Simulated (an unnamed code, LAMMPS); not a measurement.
# Liquid dimethylformamide at 298 K (108 atoms): a short ab initio trajectory

Aim: follow liquid dimethylformamide at 298 K (108 atoms) for a short time with forces from DFT, then look at structure and electrons in the last frame.

Main program and level: unnamed code; Kohn-Sham DFT, PBEsol, PAW (set soft_2), plane waves.

**1. The structure**

The cell holds 108 atoms: 27 C, 9 N, 9 O and 63 H. Cell: a = 10.496 Å, b = 10.496 Å, c = 10.496 Å, α = 90.0°, β = 90.0°, γ = 90.0°. 9 dimethylformamide placed at random, at 0.945 g/cm³; overlaps pushed apart, then 10 ps at 398 K with MMFF94 bonds, angles, torsions, charges and radii (Halgren, J. Comput. Chem. 17, 490 (1996)) in harmonic and 12-6 forms. Snapshot after 20 ps at 298 K and fixed volume.

Limits known from the start: The network of contacts between molecules at the start is that of the classical potential that made the cell. The functional has no dispersion term, which matters for the binding between molecules or layers. The density was typed from a rule of thumb and may lie off the real one at this temperature. The Brillouin zone is sampled at Γ only, in a cell whose shortest periodic width is 10 Å.

**2. Making the structure**

A classical potential makes the cell.

This step: classical MD, MMFF94 bonds, angles, torsions, charges and radii (Halgren, J. Comput. Chem. 17, 490 (1996)) in harmonic and 12-6 forms (LAMMPS 22 Jul 2025 - Update 4).

File in.lmp:

```
# liquid dimethylformamide
units real
atom_style full
boundary p p p
bond_style harmonic
angle_style harmonic
dihedral_style opls
improper_style harmonic
special_bonds lj 0 0 0.5 coul 0 0 0.75
read_data data.lmp
neigh_modify delay 0 every 1 check yes one 4000
comm_modify cutoff 12.0
timestep 0.5
thermo_style custom step time temp pe press density
thermo_modify norm yes
# push overlapping molecules apart
pair_style soft 2.6
pair_coeff * * 0.0
variable a equal ramp(1,60)
fix ad all adapt 1 pair soft a * * v_a
velocity all create 398 288164 mom yes dist gaussian
fix lim all nve/limit 0.03
fix lan all langevin 398 398 50 288165 zero yes
thermo 1000
run 3000 post no
unfix ad
pair_style lj/cut/coul/long 9.0
pair_modify mix arithmetic tail yes
pair_coeff 1 1 0.0678 3.3680   # C
pair_coeff 2 2 0.0721 3.3270   # N
pair_coeff 3 3 0.0678 3.4070   # C
pair_coeff 4 4 0.0763 2.9870   # O
pair_coeff 5 5 0.0216 2.5400   # H
kspace_style pppm 1.0e-4
# [... 17 lines left out ...]
compute msd all msd com yes
thermo 5000
fix md all nvt temp 298 298 100
run 20000 post no
print "== T298: mean square displacement over the hold $(c_msd[4]:%.2f) A^2"
unfix md
uncompute msd
write_dump all custom T298.dump id type xs ys zs modify sort id
```

The run is started by

```sh
lmp -in in.lmp -log none -nocite
```

Numbers of over 12 decimals in the logs are rounded to 6 here.

The log of the run:

```text
LAMMPS (22 Jul 2025 - Update 4)
Reading data file ...
  orthogonal box = (0 0 0) to (10.49648 10.49648 10.49648)
  108 atoms
  orthogonal box = (0 0 0) to (10.49648 10.49648 10.49648)
  99 bonds
  162 angles
  144 dihedrals
  9 impropers
   Step          Time           Temp          PotEng         Press         Density
         0   0              398            0.2068529     -506.72407      0.94460054
      1000   500            433.37459      1.3417078      23965.483      0.94460054
      2000   1000           434.48755      1.3850866      7924.6454      0.94460054
      3000   1500           377.65808      1.5100511      21117.12       0.94460054
[... 30 lines left out ...]
   Step          Time           Temp          PotEng         Press         Density
[... 4 lines left out ...]
   Step          Time           Temp          PotEng         Press         Density
[... 2 lines left out ...]
     25000   24000          247.01936     -1.9114095     -5494.2071      0.94460054
     30000   29000          329.09602     -1.8500123      6895.4221      0.94460054
     35000   34000          303.82244     -1.8519359      6873.7269      0.94460054
     37000   36000          269.78293     -1.7664369     -559.76213      0.94460054
== T298: mean square displacement over the hold 17.44 A^2
```

The input also reads data.lmp (atoms, bonds and types; not printed here).

**3. Single point at the start**

The forces at the start show how far the geometry lies from a minimum of this functional.

File input.yaml:

```yaml
crystal:
  lattice:
    - [10.49648, 0.0, 0.0]
    - [0.0, 10.49648, 0.0]
    - [0.0, 0.0, 10.49648]
  atoms:
    - { symbol: C, position: [0.35946, 0.25934, 0.84214] }
    - { symbol: "N", position: [0.2707, 0.16166, 0.82033] }
    - { symbol: C, position: [0.17466, 0.13096, 0.91555] }
    - { symbol: C, position: [0.25878, 0.10715, 0.69921] }
    - { symbol: O, position: [0.16868, 0.04164, 0.67559] }
    - { symbol: H, position: [0.44253, 0.21854, 0.88771] }
    - { symbol: H, position: [0.38829, 0.29714, 0.74903] }
    - { symbol: H, position: [0.3198, 0.33414, 0.89935] }
    - { symbol: H, position: [0.21527, 0.11348, 0.00494] }
    - { symbol: H, position: [0.11595, 0.21866, 0.921] }
    - { symbol: H, position: [0.11409, 0.05403, 0.88712] }
    - { symbol: H, position: [0.33851, 0.12818, 0.63417] }
    - { symbol: C, position: [0.47249, 0.97711, 0.05797] }
    - { symbol: "N", position: [0.45233, 0.01712, 0.1889] }
    - { symbol: C, position: [0.55482, 0.07651, 0.25751] }
    - { symbol: C, position: [0.3499, 0.9685, 0.25192] }
    - { symbol: O, position: [0.32876, 0.97993, 0.36966] }
    - { symbol: H, position: [0.52799, 0.04649, 0.00905] }
    - { symbol: H, position: [0.51819, 0.88887, 0.06647] }
    - { symbol: H, position: [0.38118, 0.97258, 0.00059] }
    - { symbol: H, position: [0.57717, 0.16115, 0.20539] }
    - { symbol: H, position: [0.52675, 0.10602, 0.35188] }
    - { symbol: H, position: [0.63635, 0.0116, 0.26863] }
    - { symbol: H, position: [0.28675, 0.92864, 0.18764] }
    - { symbol: C, position: [0.50105, 0.63355, 0.34321] }
    - { symbol: "N", position: [0.43296, 0.54285, 0.2673] }
    - { symbol: C, position: [0.46444, 0.41371, 0.28152] }
    - { symbol: C, position: [0.34214, 0.57728, 0.1858] }
    - { symbol: O, position: [0.28788, 0.49638, 0.12462] }
    - { symbol: H, position: [0.54686, 0.59583, 0.43398] }
    - { symbol: H, position: [0.56495, 0.6871, 0.28444] }
    - { symbol: H, position: [0.42333, 0.70417, 0.37004] }
    - { symbol: H, position: [0.45521, 0.39194, 0.382] }
    - { symbol: H, position: [0.39927, 0.34648, 0.23347] }
    - { symbol: H, position: [0.56168, 0.39865, 0.25722] }
    - { symbol: H, position: [0.33936, 0.68319, 0.16625] }
    - { symbol: C, position: [0.1342, 0.37495, 0.42809] }
    - { symbol: "N", position: [0.01774, 0.37605, 0.50522] }
    - { symbol: C, position: [0.0057, 0.28904, 0.60864] }
    - { symbol: C, position: [0.9133, 0.45118, 0.4672] }
    - { symbol: O, position: [0.80442, 0.44155, 0.49964] }
    - { symbol: H, position: [0.14684, 0.45968, 0.36944] }
    - { symbol: H, position: [0.21518, 0.35732, 0.49224] }
    - { symbol: H, position: [0.13054, 0.29116, 0.36322] }
    - { symbol: H, position: [0.91465, 0.31752, 0.66222] }
    - { symbol: H, position: [0.01411, 0.18698, 0.57831] }
    - { symbol: H, position: [0.07629, 0.31229, 0.68965] }
    - { symbol: H, position: [0.93498, 0.52427, 0.38777] }
    - { symbol: C, position: [0.36714, 0.76693, 0.78697] }
    - { symbol: "N", position: [0.29856, 0.6766, 0.71437] }
    - { symbol: C, position: [0.28338, 0.54694, 0.76025] }
    - { symbol: C, position: [0.23344, 0.71678, 0.60885] }
    - { symbol: O, position: [0.16212, 0.64714, 0.54309] }
    - { symbol: H, position: [0.39688, 0.72928, 0.88564] }
    - { symbol: H, position: [0.44823, 0.80999, 0.7391] }
    - { symbol: H, position: [0.31081, 0.85182, 0.79635] }
    - { symbol: H, position: [0.24466, 0.48554, 0.67831] }
    - { symbol: H, position: [0.37859, 0.5321, 0.79772] }
    - { symbol: H, position: [0.20814, 0.55409, 0.83479] }
    - { symbol: H, position: [0.24653, 0.81826, 0.58234] }
    - { symbol: C, position: [0.76949, 0.49561, 0.09493] }
    - { symbol: "N", position: [0.87888, 0.41508, 0.06071] }
    - { symbol: C, position: [0.98772, 0.47175, 0.00852] }
    - { symbol: C, position: [0.88022, 0.2905, 0.1004] }
    - { symbol: O, position: [0.95784, 0.2043, 0.07998] }
    - { symbol: H, position: [0.68126, 0.43767, 0.11482] }
    - { symbol: H, position: [0.80128, 0.54973, 0.17068] }
    - { symbol: H, position: [0.73862, 0.56097, 0.01817] }
    - { symbol: H, position: [0.9581, 0.51557, 0.91465] }
    - { symbol: H, position: [0.01572, 0.55247, 0.07594] }
    - { symbol: H, position: [0.06412, 0.3983, 0.01339] }
    - { symbol: H, position: [0.79802, 0.26303, 0.14816] }
    - { symbol: C, position: [0.80981, 0.1611, 0.8451] }
    - { symbol: "N", position: [0.74796, 0.14555, 0.72029] }
    - { symbol: C, position: [0.76445, 0.02374, 0.66241] }
    - { symbol: C, position: [0.65381, 0.22008, 0.66858] }
    - { symbol: O, position: [0.59185, 0.201, 0.57238] }
    - { symbol: H, position: [0.74508, 0.11951, 0.91154] }
    [... 24 atom lines left out ...]
    - { symbol: H, position: [0.00962, 0.9959, 0.40678] }
    - { symbol: H, position: [0.10712, 0.04429, 0.27544] }
    - { symbol: H, position: [0.03865, 0.77915, 0.4168] }
    - { symbol: H, position: [0.02888, 0.67926, 0.27586] }
    - { symbol: H, position: [0.1644, 0.76894, 0.31869] }
    - { symbol: H, position: [0.98222, 0.94584, 0.07576] }
kpoints:
  mp_grid: { grid: [1, 1, 1] }
hamiltonian:
  xc: pbesol
scf:
  occupations: { method: gaussian, width: 0.025 }
output:
  forces: true
```

The run is started by

```sh
dft run input.yaml --threads 4 --pin off --max-ram 8192MiB --backend cpu --events-out ev --progress --plain --runs-dir out
```

The log of the run:

```text
Engine: dft, aarch64-unknown-linux-gnu
Pseudopotentials: kind: paw
Pseudopotential: C, paw, valence charge 4, recommended cutoff 420 eV (normal), C.paw
Pseudopotential: N, paw, valence charge 5, recommended cutoff 420 eV (normal), N.paw
Pseudopotential: O, paw, valence charge 6, recommended cutoff 420 eV (normal), O.paw
Pseudopotential: H, paw, valence charge 1, recommended cutoff 420 eV (normal), H.paw
[... 3 lines on functional and potentials left out ...]
Crystal: 108 atoms, lattice volume = 1156.461 Å³
Basis set: ecut = 420 eV, 22647 PW (Γ), exchange–correlation on 144×144×144 points (8 copies of the dense FFT grid, shifted against one another)
Bands: 243, of which v1, the nominal top of the filled ones, is band 135 counted from 1 (134 counted from 0)
Symmetry: 1 space group operations
Space group: P1 (ITA 1), of the structure as read, at distance tolerance 1.0e-4 Å
k-points: 1
[... 12 lines on functional and potentials left out ...]
Initial density: superposition of atomic densities (neutral atoms: chi_scale 0, normalization atom), corrected by the library's trained network
Initial wavefunctions: pseudopotential atomic-orbital guess
Functional: x = pbesol(κ = 0.804, μ = 0.123457), c = pbesol(β = 0.046)
SCF iter   1: F=—  HF=-16104.194686 eV  |F-HF|=—  |Δ(HF+E_count)|=         —  Δρ=6.91e-3  dr2=4.36e-1  ethr=1.77e-3  ⟨swp⟩=6.0  Hψ=1133  notcnv=0  defer=29
preconditioner: auto → Resta (q_TF=auto, 2.141 Å⁻¹)  ε∞=2.3  [insulator: Δε(μ)=4.127 eV  Ē_g=15.332 eV  σ=0.025 eV  W_gap=1.00  n_scr=178 (ndim 8)  ℏωp=17.5 eV  f_vac=0.244  D(μ)=0.00/eV (n_scr^D=0)  ε∞_Penn≈2.3]
SCF iter   2: F=—  HF=-16104.150299 eV  |F-HF|=—  |Δ(HF+E_count)|=   4.44e-2  Δρ=3.73e-3  dr2=1.13e-1  ethr=1.62e-4  ⟨swp⟩=2.0  Hψ=307  notcnv=0  defer=98
SCF iter   3: F=—  HF=-16104.162354 eV  |F-HF|=—  |Δ(HF+E_count)|=   1.21e-2  Δρ=2.08e-3  dr2=5.53e-2  ethr=4.17e-5  ⟨swp⟩=2.0  Hψ=290  notcnv=0  defer=11
automatic band count: iteration 3 solves 156 bands in place of 243: the levels show a gap, and the empty bands left out lie too high to hold charge; the band table lists the bands solved (type scf.n_extra_bands for more)
SCF iter   4: F=—  HF=-16104.162652 eV  |F-HF|=—  |Δ(HF+E_count)|=   2.98e-4  Δρ=4.69e-4  dr2=3.09e-3  ethr=2.05e-5  ⟨swp⟩=2.0  Hψ=284  notcnv=0  defer=11
SCF iter   5: F=—  HF=-16104.165084 eV  |F-HF|=—  |Δ(HF+E_count)|=   2.43e-3  Δρ=2.99e-4  dr2=1.14e-3  ethr=1.15e-6  ⟨swp⟩=2.0  Hψ=289  notcnv=0  defer=11
SCF iter   6: F=—  HF=-16104.165486 eV  |F-HF|=—  |Δ(HF+E_count)|=   4.03e-4  Δρ=1.24e-4  dr2=1.81e-4  ethr=4.23e-7  ⟨swp⟩=2.0  Hψ=286  notcnv=0  defer=11
SCF iter   7: F=—  HF=-16104.165539 eV  |F-HF|=—  |Δ(HF+E_count)|=   5.30e-5  Δρ=4.60e-5  dr2=2.43e-5  ethr=6.72e-8  ⟨swp⟩=2.0  Hψ=280  notcnv=0  defer=11
SCF iter   8: F=—  HF=-16104.166474 eV  |F-HF|=—  |Δ(HF+E_count)|=   9.34e-4  Δρ=1.52e-5  dr2=2.58e-6  ethr=9.01e-9  ⟨swp⟩=2.0  Hψ=290  notcnv=0  defer=11
SCF iter   9: F=—  HF=-16104.166476 eV  |F-HF|=—  |Δ(HF+E_count)|=   2.66e-6  Δρ=6.48e-6  dr2=5.41e-7  ethr=9.55e-10  ⟨swp⟩=2.0  Hψ=278  notcnv=0  defer=11
SCF iter  10: F=—  HF=-16104.166477 eV  |F-HF|=—  |Δ(HF+E_count)|=   2.48e-7  Δρ=4.49e-6  dr2=2.39e-7  ethr=2.00e-10  ⟨swp⟩=2.0  Hψ=280  notcnv=0  defer=11
SCF iter  11: F=-16104.166477 eV  HF=-16104.166477 eV  |F-HF|=9.36e-9  |Δ(HF+E_count)|=   1.48e-9  Δρ=9.91e-7  dr2=1.50e-8  ethr=3.70e-11  ⟨swp⟩=3.0  Hψ=569  notcnv=0
SCF 1 converged in 11 iterations: F = -16104.166477 eV  dr2 = 1.50e-8
  greatest PAW one-centre occupation: 0.877 electrons in one spin orbital (limit 2), on the O atom at site 40 (counted from 0), in its partial waves of l = 0
SCF converged after 11 iterations
Free energy (F): -16104.166477 eV
Harris-Foulkes:  -16104.166477 eV  (|F-HF|=9.36e-9)
Internal energy: -16104.166477 eV  (E = F + TS)
E sigma→0 (E₀):  -16104.166477 eV
Fermi energy:    1.283653 eV
--- Per-component energies (eV) ---
  E_band       = -2250.761244
  E_kinetic    = 6086.777761
  E_local      = -20116.871134  (includes V_loc(G=0)·N_el)
  E_nonlocal   = 1694.509922
  E_hartree    = 7317.344749
  E_xc         = -3011.679728
  E_vxc        = -3815.540867  (∫ρ·V_xc dr)
  E_paw        = -5093.771545  (= ΣΔE_a)
  E_vpaw       = -734.265638  (= ΣTr[D̂ρ^β])
  E_aug_tail   = -0.061984  (compensation charges beyond the density's cutoff)
  E_ewald      = -2981.554711
  E_core_change = 1.140194  (= ΣΔE_core)
  E_smearing   = -0.000000  (= −TS)
  E_closure    = -0.000000  (closes the sum)
  Σ components = -16104.166477   (vs F -16104.166477, Δ=0.00e0)
--- Forces (eV/Å), atoms counted from 1 ---
  atom   1  C      0.70472110    -0.28180327    -0.58818671
  atom   2  N     -0.83336692    -1.94882550    -1.67405064
  atom   3  C     -0.14177327     2.27540224    -1.85664827
  atom   4  C      0.92903490     1.62676943     2.60490538
  atom   5  O     -1.72592447    -1.90811232    -1.21519300
  atom   6  H      0.81507264     0.15501253     0.57627859
  atom   7  H      0.20051111     0.18297225    -0.00291215
  atom   8  H     -0.31316184     0.72855491     0.58774593
  atom   9  H      0.84217926    -0.27145580     1.77954383
  atom  10  H     -0.21241471    -0.38756326     0.51658141
  atom  11  H     -0.28787202    -0.74782585    -0.47167800
  atom  12  H      0.23035484     0.24152338    -0.28472254
  atom  13  C     -1.93563642     0.90916341     0.40688434
  atom  14  N     -1.17685032    -0.27094950     0.61732250
[...]
atom 107  H      0.36250878    -0.07732013    -0.23792810
  atom 108  H     -1.16749534     2.68609604    -1.19892624
  max |Σ_I F_I| component: 5.99e-5 eV/Å
```

Wall time 5.4 s (4 threads of Arm Neoverse V2, shared host); peak memory 1.1 GiB; 21 s of CPU time.

The run gave:

| Quantity | Value |
| --- | --- |
| free energy | -16104.1665 eV |
| free energy per atom | -149.1127 eV/atom |
| SCF cycles | 11 |
| r.m.s. force component | 0.9983 eV/Å |
| longest force | 4.438 eV/Å |
| Fermi energy | 1.284 eV |

The r.m.s. force component of 1.00 eV/Å sets the starting point.

Neighbours are counted within 1.34 Å (H-C), 1.79 Å (C-N), 1.68 Å (C-O).

Length of the force by element and coordination:

```csv
element,coordination,atoms,mean length of the force (eV/Å),spread,least,most
C,all,27,2.07,0.860,0.673,4.44
C,3,9,2.56,1.08,1.27,4.44
C,4,18,1.82,0.584,0.673,2.94
H,all,63,1.10,0.715,0.119,3.16
N,all,9,1.89,0.790,0.560,2.87
O,all,9,2.03,0.687,0.863,2.89
```

[end of part 1 of 3]

[Logs are printed without paths, hosts, clocks, repeated set-up lines and the standing remarks that a program may print on its own settings, such as how far it seeks lower states.]

[Hosts, paths, dates, database ids (printed as entryN), source tags and the programs' standing remarks are cut or masked in the printed files.]

[The MMFF94 radii named for the starting cell were scaled by 0.96; in molecules described by MMFF94, hydrogen bound to N, O or S took a small fixed 12-6 site in their place.]
